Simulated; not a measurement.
# SrO (Fm-3m): V_Sr, q = −1, part 2 of 2

One charge state (−1) of a vacancy in SrO (Fm-3m), run in a cell of 54 host atoms with 1 Sr taken out.

Plane-wave PAW DFT, r2SCAN; relaxation and single points of a defect supercell at fixed charge in a uniform background.

So far: Set-up; Geometry, r2SCAN.

## 3. Single point

Level of this step: plane-wave PAW DFT, r2SCAN; single point of a charged defect supercell on the structure relaxed with r2SCAN; PAW set soft_1.

The relaxed structure is kept and the sampling changed to a 2×2×2 shifted mesh. This run also reports how far each state near the gap is spread, and the spin density at the nuclei.

The sampling is now a 2×2×2 shifted mesh.

The input, qm1_M1.point/input.yaml:

```yaml
crystal:
  checkpoint: "../qm1_M1.relax.run"
  host: checkpoint
total_charge: -1
basis:
  ecutwfc: 500
  xc_grid: 2
hamiltonian:
  xc: r2scan
  pseudopotentials: { kind: paw, paw: { folder: soft_1 } }
kpoints:
  mp_grid: { grid: [2, 2, 2], shift: [0.5, 0.5, 0.5] }
magnetization:
  spin_polarized: true
  initial_magnetization: 1
  spin_locking: { lock_magnetization: hard }
scf:
  occupations: { method: fermi_dirac, width: 0.01 }
  max_iter: 60
output:
  forces: true
  eigenvalues: true
  charged_corrections:
    epsilon: 3.86
    static_epsilon: 21.43
    defect_position: [0.5, 0.5, 0.5]
  eigenstates: { localisation: true }
  populations: true
  efg: {}
checkpoint:
  read: "../qm1_M1.relax.run"
  write: "../qm1_M1.point.run"
  compress: false
  write_wavefunctions: false
  write_every: 100000
```

Launch:

```bash
$ dft run input.yaml --threads 8 --pin off --max-ram 15073MiB --backend cpu --events-out ev --progress --plain --runs-dir out
```

Numbers of over 12 decimals in the logs are rounded to 6 here.

Output:

```text
[...]
crystal.checkpoint: the structure is that of <dir>, a `relax` run, at its step 4: its result, under r2scan at a charge of -1 e; 53 atoms read, 0 with a starting moment; crystal.structure_sha256 for this input is
Sr: output.efg is read without spin–orbit coupling, which moves field gradients at and beside such atoms by some per cent and up to a factor of two; PAW files take it under magnetization.noncollinear and magnetization.spin_orbit
[...]
Crystal: 53 atoms, lattice volume = 886.401 Å³
Basis set: ecut = 500 eV, 22419 PW (Γ), exchange–correlation on 160×160×160 points (8 copies of the dense FFT grid, shifted against one another)
Bands: 265, of which v1, the nominal top of the filled ones, is band 212 counted from 1 (211 counted from 0)
Symmetry: 1 space group operations
[...]
k-points: 4 of 8 (time reversal used)
[...]
Stability of the state it starts from, as read at its close in the collinear treatment: not read, because the mixer in use, unlike msr1, does not test its closes by its own steps (another_mixer); its run was given moments
Starting moments: Σ|m| = 1 μB on 53 of 53 sites; this step starts from the density that it was given
[...]
SCF iter  15: F=-107859.279707 eV  HF=-107859.279707 eV  |F-HF|=4.80e-10  |Δ(HF+E_count)|=   4.45e-9  Δρ=2.83e-7 (↑1.81e-7 ↓2.83e-7)  dr2=1.45e-9  dr2_τ=2.94e-11  dr2_m=1.04e-10  M=1.000 μB ∫|m|=1.206 μB  ethr=2.02e-12  ⟨swp⟩=3.0  Hψ=3809  notcnv=0
SCF 1 converged in 15 iterations: F = -107859.279707 eV  dr2 = 1.45e-9
[...]
this state was not tested for a lower state beside it, because the mixer in use, unlike msr1, does not test its closes by its own steps (another_mixer; see scf.mixing.algorithm and scf.lower_state_search)
SCF converged after 15 iterations
Magnetization: 1.0000 μB (212.0000 up, 211.0000 down)
Absolute magnetization: 1.2040 μB (∫|ρ↑−ρ↓|, with the PAW one-centre terms)
[...]
Per-site moments (μB) at R_I (Å): [(-0.000171524, 1.047213), (0.138338, 1.040505), (-0.000174672, 1.046883), [... 50 left out ...]
Free energy (F): -107859.279707 eV
[...]
Internal energy: -107859.271498 eV  (E = F + TS)
E sigma→0 (E₀):  -107859.275602 eV
Entropy (-TS):   -0.008209 eV (-0.155 meV/atom)
Fermi energy:    7.637353 (↑ 9.611005, ↓ 7.637353) eV
[...]
--- Forces (eV/Å), atoms counted from 1 ---
  atom   1  Sr     0.00218874    -0.00561379     0.00068789
  atom   2  O     -0.00149069    -0.00049543     0.00124478
  [... 12 atoms left out ...]
  atom  15  Sr     0.02850070     0.00691424     0.00368559
  [... 5 atoms left out ...]
  atom  21  Sr     0.00006644    -0.00445111    -0.00953130
  [... 3 atoms left out ...]
  atom  25  Sr    -0.02639694     0.01723047    -0.00221782
  [... 3 atoms left out ...]
  atom  29  O     -0.02013035     0.01576839     0.02429199
  [... 3 atoms left out ...]
  atom  33  O      0.01821365     0.01778442    -0.01580818
  [... 1 atom left out ...]
  atom  35  O     -0.01843511    -0.02165581     0.01806821
  [... 6 atoms left out ...]
  atom  42  Sr     0.00079265    -0.00192400     0.00283836
  [... 2 atoms left out ...]
  atom  45  O      0.02503104    -0.01325174     0.00886969
  [... 1 atom left out ...]
  atom  47  O      0.01623599    -0.01668068    -0.01714089
  [... 3 atoms left out ...]
  atom  51  O     -0.01086857     0.01478632    -0.02259440
  [... 2 atoms left out ...]
  max |Σ_I F_I| component: 1.18e-2 eV/Å
--- PAW observables at the nuclei: V_zz in 10²¹ V/m², potentials from the cell's mean, atoms counted from 1 ---
  [... 28 lines on atoms farther from the defect left out ...]
  atom  15  Sr V_zz =    -2.179316   η = 0.4300   by run symmetry: allowed
            electrostatic potential = -5511.554365 V   contact ρ = 414136.282528 e/Å³   contact ρ_s (e/Å³): all electrons -0.068211, valence -0.064725
  [... 10 lines on atoms farther from the defect left out ...]
  atom  21  Sr V_zz =    -2.114722   η = 0.5459   by run symmetry: allowed
[...]
atom  25  Sr V_zz =    -2.147858   η = 0.4832   by run symmetry: allowed
[...]
atom  29  O  V_zz =    +2.796311   η = 0.0357   by run symmetry: allowed
[...]
atom  33  O  V_zz =    +2.502652   η = 0.0416   by run symmetry: allowed
[...]
atom  35  O  V_zz =    +2.907452   η = 0.0308   by run symmetry: allowed
[...]
atom  42  Sr V_zz =    -2.154806   η = 0.4791   by run symmetry: allowed
[...]
atom  45  O  V_zz =    +2.883760   η = 0.0323   by run symmetry: allowed
[...]
atom  47  O  V_zz =    +2.502560   η = 0.0386   by run symmetry: allowed
[...]
atom  51  O  V_zz =    +2.894959   η = 0.0321   by run symmetry: allowed
[...]
--- Charged-cell corrections in eV (Makov–Payne, q = -1.000 e, ε = 3.860 of the electrons, 21.430 with the ions) ---
[...]
E_corr1          = +0.560829  (monopole, q²α_M/2εL)
  F Makov-Payne    = n/a  (the rows are of the electrons' constant alone; dft place-levels tells what screens the charge)
[...]
--- Band table (eV; the first three rows and the last of 8) ---
[...]
[... further k-points left out ...]
--- Löwdin populations: 53 sites ---
  site symbol       q [e]    m [muB]
     0     Sr      8.3278    -0.0003
     1      O      7.3251     0.1445
  [... 12 atoms left out ...]
    14     Sr      8.3199    -0.0017
  [... 5 atoms left out ...]
    20     Sr      8.3197    -0.0020
  [... 3 atoms left out ...]
    24     Sr      8.3198    -0.0019
  [... 3 atoms left out ...]
    28      O      7.3213     0.1360
  [... 3 atoms left out ...]
    32      O      7.3272     0.1254
  [... 1 atom left out ...]
    34      O      7.3190     0.1401
  [... 6 atoms left out ...]
    41     Sr      8.3197    -0.0017
  [... 2 atoms left out ...]
    44      O      7.3191     0.1397
  [... 1 atom left out ...]
    46      O      7.3273     0.1252
  [... 3 atoms left out ...]
    50      O      7.3187     0.1404
  [... 2 atoms left out ...]
  spilling = 0.018215 (of n_electrons = 423.000000)
```

Run time: 2.5 min. Hardware: 8 threads of Arm Neoverse V2, shared host; peak memory 9.9 GiB; 17 min of CPU time.

Under r2SCAN at a 2×2×2 shifted mesh the largest force component on this structure is 0.03 eV/Å.

From eigenstates.tsv, first k-point; energies on the run's zero. The participation number counts the atoms that a state is spread over, of 53; bands count from 0.

| spin | band | energy (eV) | occupation | participation | largest share on | share |
| --- | --- | --- | --- | --- | --- | --- |
| down | 204 | 7.419 | 1.00 | 21.3 | O29 | 0.07 |
| down | 205 | 7.419 | 1.00 | 20.9 | O33 | 0.08 |
| down | 206 | 7.455 | 1.00 | 17.7 | O47 | 0.09 |
| down | 207 | 7.459 | 1.00 | 27.4 | O24 | 0.06 |
| down | 208 | 7.460 | 1.00 | 28.1 | O16 | 0.05 |
| down | 209 | 7.461 | 1.00 | 20.4 | O33 | 0.07 |
| down | 210 | 7.654 | 0.16 | 9.0 | O33 | 0.19 |
| down | 211 | 7.660 | 0.10 | 8.8 | O35 | 0.16 |
| down | 212 | 11.968 | 0.00 | 46.1 | Sr52 | 0.03 |
| down | 213 | 12.012 | 0.00 | 46.4 | Sr52 | 0.03 |
| down | 214 | 12.016 | 0.00 | 46.6 | Sr11 | 0.03 |
| up | 206 | 7.358 | 1.00 | 24.0 | O37 | 0.07 |
| up | 207 | 7.381 | 1.00 | 20.4 | O16 | 0.07 |
| up | 208 | 7.383 | 1.00 | 20.5 | O47 | 0.08 |
| up | 209 | 7.404 | 1.00 | 21.8 | O14 | 0.06 |
| up | 210 | 7.454 | 1.00 | 27.6 | O16 | 0.05 |
| up | 211 | 7.454 | 1.00 | 27.9 | O31 | 0.05 |
| up | 212 | 11.969 | 0.00 | 46.1 | Sr52 | 0.03 |
| up | 213 | 12.012 | 0.00 | 46.4 | Sr52 | 0.03 |
| up | 214 | 12.016 | 0.00 | 46.6 | Sr11 | 0.03 |
| up | 215 | 12.540 | 0.00 | 44.0 | Sr13 | 0.04 |
| up | 216 | 12.555 | 0.00 | 44.9 | Sr5 | 0.04 |

Valence electrons by atom (Löwdin), nearest atoms first, with the excess over far atoms of the same element, which can also hold differences between inequivalent host sites (the log counts sites from 0):

| atom | distance from the centre (Å) | electrons | excess |
| --- | --- | --- | --- |
| O45 | 2.73 | 7.319 | -0.054 |
| O33 | 2.73 | 7.327 | -0.046 |
| O51 | 2.73 | 7.319 | -0.054 |
| O29 | 2.74 | 7.321 | -0.052 |
| O47 | 2.74 | 7.327 | -0.046 |
| O35 | 2.74 | 7.319 | -0.054 |
| Sr42 | 3.52 | 8.320 | -0.006 |
| Sr25 | 3.52 | 8.320 | -0.006 |

The largest moments in the atoms' spheres: O2 0.14, O51 0.13, O35 0.13, O45 0.13, O29 0.12, O33 0.11 μB.

Contact couplings A = (2/3) μ0 ge μB gN μN ρs / (2S h), for each element's most abundant magnetic isotope:

| atom | isotope | distance from the centre (Å) | contact spin density (e/Å³) | A (MHz) |
| --- | --- | --- | --- | --- |
| O2 | 17O | 7.62 | 0.123 | -11.1 |
| O51 | 17O | 2.73 | 0.115 | -10.3 |
| O35 | 17O | 2.74 | 0.115 | -10.3 |
| O45 | 17O | 2.73 | 0.114 | -10.3 |
| O29 | 17O | 2.74 | 0.111 | -10.0 |
| O47 | 17O | 2.74 | 0.102 | -9.2 |
| O33 | 17O | 2.73 | 0.102 | -9.2 |
| Sr32 | 87Sr | 3.54 | -0.0786 | 2.3 |
| Sr21 | 87Sr | 3.53 | -0.0775 | 2.2 |
| Sr28 | 87Sr | 3.54 | -0.0746 | 2.1 |

From the caveats of place-levels on the r2SCAN run of this state at a 2×2×2 shifted mesh, each cut to its opening words:

- charge −1 (1 μB): it parts from the run at its places by a charge that spreads by about 3.3 Å along one vector (1.5 Å or more is wide), by its potential at epsilon 3.86, taken [...]
- charge −1 (1 μB): its alignment with the host at atomic sites is doubtful: the cell is too small to show whether the defect's potential has decayed: take a larger one
- charge −1 (1 μB): flagged: stability check not made

## 4. What came out

| Quantity | Value |
| --- | --- |
| charge | −1 |
| total moment | 1.00 μB, locked in the input |
| energy gained in the first finished relaxation of this state as set up | 1.65 eV, from the randomly displaced start |
| largest displacement from the ideal sites | 0.19 Å |
| atoms nearest to the centre | O 2.73, O 2.73, O 2.73, O 2.74, O 2.74, O 2.74 Å |
| states at the filling edge | filled in part |
| largest moment in an atom's sphere | 0.14 μB on O2; 4 others come within a tenth of that |

What this shows: At charge −1 the cell relaxes by 1.65 eV from its start (a figure that depends in part on that start) in its first finished relaxation; after the last one (r2SCAN) atoms stand up to 0.19 Å from the ideal sites. place-levels (r2SCAN) holds charge −1 at 1 μB, and puts (0/−1) at 0.13 eV and (−1/−2) at 0.41 eV above the valence top, with a gap of 3.78 eV. The energy fell by 1.653 eV from the randomly displaced start; against the sites as typed, O45 ends farthest off, by 0.19 Å, once the mean shift is taken out. Against a neutral run at the same places, place-levels reads the difference in charge as wide (3.35 Å where it is widest against the cell, wide from 1.52 Å); the carrier so read can be that of either run. Under r2SCAN at a 2×2×2 shifted mesh, some levels at the filling edge are filled in part, under a smearing of 0.01 eV. Under r2SCAN the spin or a carrier reads as spread out; as far as it is, those hyperfine couplings shrink as the cell grows and aren't those of a centre alone. Keep in mind: r2SCAN makes the gap too small and tends to spread out bound carriers.

[Logs are printed without paths, hosts, clocks, repeated set-up lines and the standing remarks that a program may print on its own settings, such as how far it seeks lower states.]

[Hosts, paths, dates, database ids (printed as entryN), source tags and the programs' standing remarks are cut or masked in the printed files.]

[A defect's name tells the site on which it was built; relaxed atoms can leave that site.]

[For some hosts the program warned that the k-mesh of the response run may be too coarse for force constants and the static dielectric constant; such warnings are not shown here.]
